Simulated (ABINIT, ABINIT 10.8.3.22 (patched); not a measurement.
## WN2 (P-6m2): RPA correlation energy against the basis

How does the RPA correlation energy of WN2 (P-6m2) approach its basis limit?

Main program and level: ABINIT 10.8.3.22 (patched build); LDA and many-body steps on it, plane waves.

This is a report of a sequence of runs, with most program output left out.

### 1. Starting point

Symmetry: P-6m2, No. 187, hexagonal system. Conventional cell: a = 2.916 Å, b = 2.916 Å, c = 3.901 Å, α = 90.00°, β = 90.00°, γ = 120.00°. W has 6 N at 2.09 Å nearest. N has 1 N at 1.42 Å and 3 W at 2.09 Å nearest. Farther neighbours and most contacts between anions are not listed.

Coordinates:

```cif
data_structure
_symmetry_space_group_name_H-M 'P-6m2'
_symmetry_Int_Tables_number 187
_cell_length_a 2.9164
_cell_length_b 2.9164
_cell_length_c 3.9011
_cell_angle_alpha 90.000
_cell_angle_beta 90.000
_cell_angle_gamma 120.000
_cell_volume 28.74
loop_
_atom_site_label
_atom_site_type_symbol
_atom_site_symmetry_multiplicity
_atom_site_Wyckoff_symbol
_atom_site_fract_x
_atom_site_fract_y
_atom_site_fract_z
_atom_site_occupancy
W1 W 1 f 0.66667 0.33333 0.50000 1
N1 N 2 g 0.00000 0.00000 0.81825 1
```

The cell and positions are those that the Materials Project relaxed with its own functionals (PBE, PBE+U or r2SCAN), kept fixed. Spin-orbit coupling is left out unless a step names it.

### 2. Empty states on the mesh, 3×3×4 mesh, 105 bands

This step: ABINIT 10.8.3.22 (patched build); DFT, LDA, plane waves, norm-conserving pseudopotentials.

The sums over transitions need many empty states on a uniform mesh; this step solves for them.

File run.abi:

```
acell 3*1.0 Angstrom
rprim 
  2.916411721865 -0.000000000017 0.000000000000
  -1.458205860918 2.525686639039 0.000000000000
  0.000000000000 0.000000000000 3.901108730000
ntypat 2
znucl 74 7
natom 3
typat 1 2 2
xred 
  0.666666666667 0.333333333333 0.500000000000
  0.000000000000 -0.000000000000 0.818249040000
  0.000000000000 -0.000000000000 0.181750960000
pp_dirpath "pseudos"
pseudos "W.upf, N.upf"
ecut 36
ngkpt 3 3 4
nshiftk 1
shiftk 0 0 0
kptopt 1
chksymbreak 0
iscf -2
irdden 1
istwfk *1
nband 105
nbdbuf 8
tolwfr 1e-09
nstep 60
prtvol 0
indata_prefix "in"
outdata_prefix "out"
tmpdata_prefix "tmp"
```

Run with:

```bash
$ abinit run.abi > log
```

Run time: 52 s. Hardware: 1 MPI rank of Arm Neoverse V1, shared host; peak memory 0.09 GiB.

Numbers from this step:

```yaml
gap: 1.260 eV
k_of_the_valence_top: 0.3333, 0.3333, 0.5
k_of_the_conduction_bottom: 0.3333, 0.3333, 0
least_direct_gap: 1.652 eV
k_points_computed: 9
lowest_point_of_the_top_converged_band_above_the_valence_top: 97.3672 eV
```

On this mesh the gap is 1.260 eV.

The density comes from a self-consistent run that is not shown.

### 3. RPA energy: 3×3×4 mesh, 26 bands, screening to 43.5 eV

The RPA dielectric matrix is built and inverted for each q.

This step: RPA screening on LDA, plane waves, norm-conserving pseudopotentials.

run.abi, as its differences from that of step 2:

```diff
@@ -21,10 +21,15 @@
 chksymbreak 0
-iscf -2
-irdden 1
 istwfk *1
-nband 105
-nbdbuf 8
-tolwfr 1e-09
-nstep 60
-prtvol 0
+occopt 1
+irdwfk 1
+optdriver 3
+nband 26
+ecuteps 1.6
+inclvkb 2
+awtr 1
+symchi 1
+gwcalctyp 1
+nfreqre 0
+nfreqim 8
+gwrpacorr 1
 indata_prefix "in"
```

Run with:

```bash
$ abinit run.abi > log
```

Elapsed: 5.4 s, on 1 MPI rank; peak memory 0.12 GiB.

Numbers from this step:

```
ε∞ with local fields, on this mesh, along the program's q direction : 17.55
the same without local fields                                       : 18.51
plasma frequency                                                    : 33.94 eV
plane waves in the screening matrix                                 : 23
RPA correlation energy                                              : -13.80 eV
```

Local fields lower ε∞ by 5 %. On a Γ-centred mesh this coarse the value itself is usually too large, while a short band sum pulls it down.

### 4. RPA energy: 3×3×4 mesh, 42 bands, screening to 70.7 eV

run.abi, as its differences from that of step 3:

```diff
@@ -25,4 +25,4 @@
 optdriver 3
-nband 26
-ecuteps 1.6
+nband 42
+ecuteps 2.6
 inclvkb 2
```

Run with:

```bash
$ abinit run.abi > log
```

Run time: 11 s. Hardware: 1 MPI rank; peak memory 0.12 GiB.

This step gave:

* ε∞ with local fields, on this mesh, along the program's q direction: 17.46
* the same without local fields: 18.60
* plasma frequency: 33.94 eV
* plane waves in the screening matrix: 41
* RPA correlation energy: -20.85 eV

### 5. RPA energy: 3×3×4 mesh, 67 bands, screening to 108.8 eV

run.abi, as its differences from that of step 4:

```diff
@@ -25,4 +25,4 @@
 optdriver 3
-nband 42
-ecuteps 2.6
+nband 67
+ecuteps 4
 inclvkb 2
```

Run with:

```bash
$ abinit run.abi > log
```

Elapsed: 25 s, on 1 MPI rank; peak memory 0.16 GiB.

Numbers from this step:

```yaml
eps_infinity_with_local_fields_on_this_mesh_along_the_program_s_q_direction: 17.34
the_same_without_local_fields: 18.61
plasma_frequency: 33.94 eV
plane_waves_in_the_screening_matrix: 73
rpa_correlation_energy: -27.00 eV
```

### 6. RPA energy: 3×3×4 mesh, 97 bands, screening to 144.2 eV

run.abi, as its differences from that of step 5:

```diff
@@ -25,4 +25,4 @@
 optdriver 3
-nband 67
-ecuteps 4
+nband 97
+ecuteps 5.3
 inclvkb 2
```

Run with:

```bash
$ abinit run.abi > log
```

Elapsed: 48 s, on 1 MPI rank; peak memory 0.21 GiB.

Numbers from this step:

- ε∞ with local fields, on this mesh, along the program's q direction: 17.05
- the same without local fields: 18.62
- plasma frequency: 33.94 eV
- plane waves in the screening matrix: 109
- RPA correlation energy: -31.43 eV

### 7. RPA energy: 3×3×4 mesh, 42 bands, screening to 136.1 eV, 2 frequencies

run.abi, as its differences from that of step 6:

```diff
@@ -25,4 +25,4 @@
 optdriver 3
-nband 97
-ecuteps 5.3
+nband 42
+ecuteps 5
 inclvkb 2
@@ -32,3 +32,3 @@
 nfreqre 0
-nfreqim 8
+nfreqim 2
 gwrpacorr 1
```

Run with:

```bash
$ abinit run.abi > log
```

Wall time 13 s (1 MPI rank); peak memory 0.12 GiB.

Numbers from this step:

```
ε∞ with local fields, on this mesh, along the program's q direction : 16.98
the same without local fields                                       : 18.60
plasma frequency                                                    : 33.94 eV
plane waves in the screening matrix                                 : 109
RPA correlation energy                                              : -23.26 eV
```

### 8. The rungs together

Times are wall times on 1 MPI rank of Arm Neoverse V1, shared host, good to a factor of about two.

```
bands  cutoff (eV)  plane waves  frequencies  E_c (eV/atom)   time
   26         43.5           23            8         -4.601  5.4 s
   42         70.7           41            8         -6.952   11 s
   67        108.8           73            8         -9.001   25 s
   97        144.2          109            8        -10.478   48 s
   42        136.1          109            2         -7.752   13 s
```

### 9. What came out

| Property | Result |
| --- | --- |
| 3×3×4 mesh, 26 bands, screening to 43.5 eV | -4.601 eV/atom |
| 3×3×4 mesh, 42 bands, screening to 70.7 eV | -6.952 eV/atom |
| 3×3×4 mesh, 67 bands, screening to 108.8 eV | -9.001 eV/atom |
| 3×3×4 mesh, 97 bands, screening to 144.2 eV | -10.478 eV/atom |
| limit by the two highest rungs | -13.29 eV/atom |

**Reading.** Rows off the diagonal of bands and cutoff are checks and stay out of the ladder. The energy is still falling: −1.477 eV/atom over the last rung. A line in cutoff^(−3/2) puts the limit near -13.29 eV/atom, 27 % beyond the top rung; the pair below gives -11.26, so the estimate is rough. The value holds the valence electrons of these pseudopotentials alone, on one mesh; differences between structures converge far faster than the total.

[Paths, hosts, dates, memory and timing lines, banners, echoed tables and standing remarks are left out of the program output.]

[Logs are printed without paths, hosts, clocks, repeated set-up lines and the standing remarks that a program may print on its own settings, such as how far it seeks lower states.]

[Runs of the session that timed out or met a known fault of the program may be left out.]

[Hosts, paths, dates, database ids (printed as entryN), source tags and the programs' standing remarks are cut or masked in the printed files.]

[G0W0 gaps are taken among the corrected bands and points alone; a level outside them can change the order at an edge.]

[Where the unnamed code stands beside ABINIT at settings called matched, ABINIT's density can come from a denser mesh and the files from another edition; pairs whose starting gaps differed by over 0.03 eV were left out, so agreement reads better than it is.]
